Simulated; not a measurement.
# Quasiparticle gap of As2O3 (layers cut from the bulk crystal), part 2 of 2

Wanted: the fundamental gap of As2O3 (layers cut from the bulk crystal) with a many-body correction, and what it costs.

PBE, then G0W0 on it, plane waves, PAW. Known limits of the many-body steps: not at the basis limit; coarse mesh for a sheet; no spin-orbit coupling.

So far. Step 2 (The PBE band structure): The gap is indirect, with the least direct gap 0.06 eV higher. Step 3 (G0W0 on the 2×4×1 mesh): The gap on the mesh goes from 3.97 eV to 6.59 eV, a correction of +2.62 eV, though a band edge has moved to another state.

## Step 4: Spin-orbit coupling

Spin-orbit coupling can split or shift the edges; a non-collinear run measures by how much.

This step: DFT, PBE with spin-orbit coupling, plane waves, PAW; PAW set soft_1.

Input file input.yaml:

```yaml
crystal:
  lattice:
    - [8.1980609223, 0.0, 0.0]
    - [0.0, 4.6331609726, 0.0]
    - [0.0, 0.0, 27.5]
  atoms:
    - { symbol: As, position: [0.9488585396, 0.2116718492, 0.4605879414] }
    - { symbol: O, position: [0.1648331366, 0.1516713981, 0.4609818847] }
    - { symbol: O, position: [0.876744529, 0.8542996462, 0.4772318831] }
    - { symbol: As, position: [0.5269211592, 0.6654450571, 0.4830646558] }
    - { symbol: O, position: [0.4713715781, 0.0441320493, 0.4865871534] }
    - { symbol: O, position: [0.3421022779, 0.5441320493, 0.5134128466] }
    - { symbol: As, position: [0.2865526968, 0.1654450571, 0.5169353442] }
    - { symbol: O, position: [0.936729327, 0.3542996462, 0.5227681169] }
    - { symbol: O, position: [0.6486407194, 0.6516713981, 0.5390181153] }
    - { symbol: As, position: [0.8646153164, 0.7116718492, 0.5394120586] }
  periodic: [true, true, false]
kpoints:
  mp_grid: { grid: [2, 4, 1] }
  band_path:
    path: [[0.0, 0.0, 0.0], [0.5, 0.0, 0.0], [0.5, 0.5, 0.0], [0.0, 0.5, 0.0]]
    npoints: 1
hamiltonian:
  xc: pbe
  pseudopotentials: { kind: paw_fr, paw: { folder: soft_1 } }
scf:
  occupations: { method: fixed }
  n_extra_bands: 14
magnetization:
  noncollinear: true
  spin_orbit: true
output:
  eigenvalues: true
  write_density: true
  write_potential: true
  elf: true
  volumetric_format: npy
```

Run with:

```bash
> dft run input.yaml --threads 8 --pin off --max-ram 17510MiB --backend cpu --events-out ev --progress --plain --runs-dir out
```

Numbers of over 12 decimals in the logs are rounded to 6 here.

The program printed:

```text
[...]
non-collinear run that drives no moment, with spin-orbit: no starting moment large enough to seed its density (crystal.atoms[].spin), no starting occupations that ask for one, no magnetisation constraint and no magnetic field, so the semilocal B_xc is pinned to zero
Crystal: 10 atoms, lattice volume = 1044.531 Å³
Basis set: ecut = 420 eV, 20439 PW (Γ)
Bands: 110, of which v1, the nominal top of the filled ones, is band 96 counted from 1 (95 counted from 0)
Symmetry: 2 space group operations + 2 with time reversal
[...]
k-points: 6 of 8 (time reversal used)
Projection manifold: j_resolved (fully-relativistic pseudo-atomic orbitals)
[...]
SCF iter   1: F=—  HF=-22836.180598 eV  |F-HF|=—  |Δ(HF+E_count)|=         —  Δρ=5.79e-2  dr2=3.52e1  dr2_m=0.00e0 (ungated)  ethr=3.10e-3  |M|=0.00e0 ∫|m|=0.00e0 μB  |m|>n=0.0e0 m-floor=0.0e0 τ_xc=0.0e0  β_m=0.30  ⟨swp⟩=6.2  Hψ=2754  notcnv=0  defer=56
[...]
spin=Noncollinear: Resta preconditioning applied to the charge; magnetization (m_x, m_y, m_z) channels mix plain (no charge-response kernel on spin).
SCF iter   2: F=—  HF=-22827.174448 eV  |F-HF|=—  |Δ(HF+E_count)|=    9.01e0  Δρ=1.65e-2  dr2=1.93e0  dr2_m=0.00e0 (ungated)  ethr=3.10e-3  |M|=0.00e0 ∫|m|=0.00e0 μB  |m|>n=0.0e0 m-floor=0.0e0 τ_xc=0.0e0  β_m=0.33  ⟨swp⟩=3.8  Hψ=1339  notcnv=0  defer=54
[...]
SCF iter  11: F=-22826.796421 eV  HF=-22826.796421 eV  |F-HF|=2.52e-9  |Δ(HF+E_count)|=   8.22e-8  Δρ=6.16e-7  dr2=4.42e-9  dr2_m=0.00e0 (ungated)  ethr=1.04e-10  |M|=0.00e0 ∫|m|=0.00e0 μB  |m|>n=0.0e0 m-floor=0.0e0 τ_xc=0.0e0  ⟨swp⟩=21.2  Hψ=3701  notcnv=0
SCF 1 converged in 11 iterations: F = -22826.796421 eV  dr2 = 4.42e-9
[...]
SCF converged after 11 iterations
Magnetization: |M| = 0.0000 μB,  M = (+0.0000, +0.0000, +0.0000) μB
Absolute magnetization: 0.0000 μB (∫|m|)
  site 0: m = (+0.0000, +0.0000, +0.0000) μB, |m| = 0.0000 μB  (R = 0.74 Å)
  site 1: m = (+0.0000, +0.0000, +0.0000) μB, |m| = 0.0000 μB  (R = 0.74 Å)
  site 2: m = (+0.0000, +0.0000, +0.0000) μB, |m| = 0.0000 μB  (R = 0.75 Å)
  site 3: m = (+0.0000, +0.0000, +0.0000) μB, |m| = 0.0000 μB  (R = 0.75 Å)
  site 4: m = (+0.0000, +0.0000, +0.0000) μB, |m| = 0.0000 μB  (R = 0.75 Å)
  site 5: m = (+0.0000, +0.0000, +0.0000) μB, |m| = 0.0000 μB  (R = 0.75 Å)
  site 6: m = (+0.0000, +0.0000, +0.0000) μB, |m| = 0.0000 μB  (R = 0.75 Å)
  site 7: m = (+0.0000, +0.0000, +0.0000) μB, |m| = 0.0000 μB  (R = 0.75 Å)
  site 8: m = (+0.0000, +0.0000, +0.0000) μB, |m| = 0.0000 μB  (R = 0.74 Å)
  site 9: m = (+0.0000, +0.0000, +0.0000) μB, |m| = 0.0000 μB  (R = 0.74 Å)
Free energy (F): -22826.796421 eV
[...]
Internal energy: -22826.796421 eV  (E = F + TS)
E sigma→0 (E₀):  -22826.796421 eV
Fermi energy:    -6.189904 eV
[...]
--- Band table (eV; the first three rows and the last of 6) ---
  k-point 0: bands = [... 92 lower, -6.8971, -6.8971, -6.1899, -6.1899, -2.1236, -2.1236, -1.8142 (-1.8142°), -1.8142 (-1.8142°), ... 10 higher]
  k-point 1: bands = [... 92 lower, -6.9541, -6.9505, -6.4616, -6.4584, -1.9085, -1.8985, -1.8743, -1.8505, ... 10 higher]
  k-point 2: bands = [... 92 lower, -6.7860, -6.7860, -6.7855, -6.7855, -1.8038, -1.8038, -1.7984, -1.7984, ... 10 higher]
  k-point 5: bands = [... 92 lower, -6.7963, -6.7963, -6.7795, -6.7795, -2.0166, -2.0166, -1.9910, -1.9910, ... 10 higher]
  ° read free of the cell's end (the report's vacuum.weakly_bound_levels)
```

Wall time 95 s (8 threads of Arm Neoverse V1, shared host); peak memory 8.9 GiB.

Numbers from this step:

```yaml
gap: 3.937 eV
valence_top_at: Γ
conduction_bottom_at: X
least_direct_gap: 3.994 eV
cell_height: 27.5 Å
thickness_between_outer_atoms: 2.168 Å
ionisation_potential_top_face: 6.190 eV
electron_affinity_top_face: 2.253 eV
```

The gap stands −0.03 eV against PBE.

With spin-orbit coupling the PBE gap goes from 3.971 eV to 3.937 eV, a change of −0.034 eV, read at the same corners and edge points and on the mesh. G0W0 puts an edge on another state, which the coupling shifts by another amount, so no sum is formed.

## Step 5: Summary of results

```
PBE gap              : 3.97 eV, indirect
G0W0 gap on the mesh : 6.59 eV, from k = Γ to k = (-0.500, 0.000, 0.000)
GW settings          : 2×4×1 mesh, 838 empty bands, screening to 50 eV, PAW set soft_1 files
known limits         : not at the basis limit; coarse mesh for a sheet; no spin-orbit coupling
```

In words: The correction moves the gap on the mesh from 3.97 eV to 6.59 eV (+2.62 eV). The two states that bound the G0W0 gap shift by −1.00 and +1.59 eV on the run's own scale; in a sheet such absolute shifts are far from their band limit. G0W0 reorders the edges: its gap runs from Γ to (-0.500, 0.000, 0.000), states that lie 4.00 eV apart in PBE. Like for like they move by +2.59 eV; the correction varies over the zone, so a rigid shift is only rough here. Z is 0.79 and 0.83 at the edges, as usual for well-defined quasiparticles. The GW step took 13 min, about 30 times the 25 s of the PBE step. The run is at finite bands, cutoff and mesh; with a second rung (399 bands and 28 eV gave 6.80 eV, 886 bands and 50 eV 6.59 eV), a line in one over the bands estimates the limit at 6.42 eV on this mesh. The mesh in the plane is coarse for a sheet; gap and any exciton binding can still move on denser ones. The many-body steps are scalar-relativistic: spin-orbit coupling is not in them.

[Paths, hosts, dates, memory and timing lines, banners, echoed tables and standing remarks are left out of the program output.]

[Logs are printed without paths, hosts, clocks, repeated set-up lines and the standing remarks that a program may print on its own settings, such as how far it seeks lower states.]

[Runs of the session that timed out or met a known fault of the program may be left out.]

[Cells called generated may have been cut or substituted from an entry of the Crystallography Open Database or the Materials Project.]

[Hosts, paths, dates, database ids (printed as entryN), source tags and the programs' standing remarks are cut or masked in the printed files.]
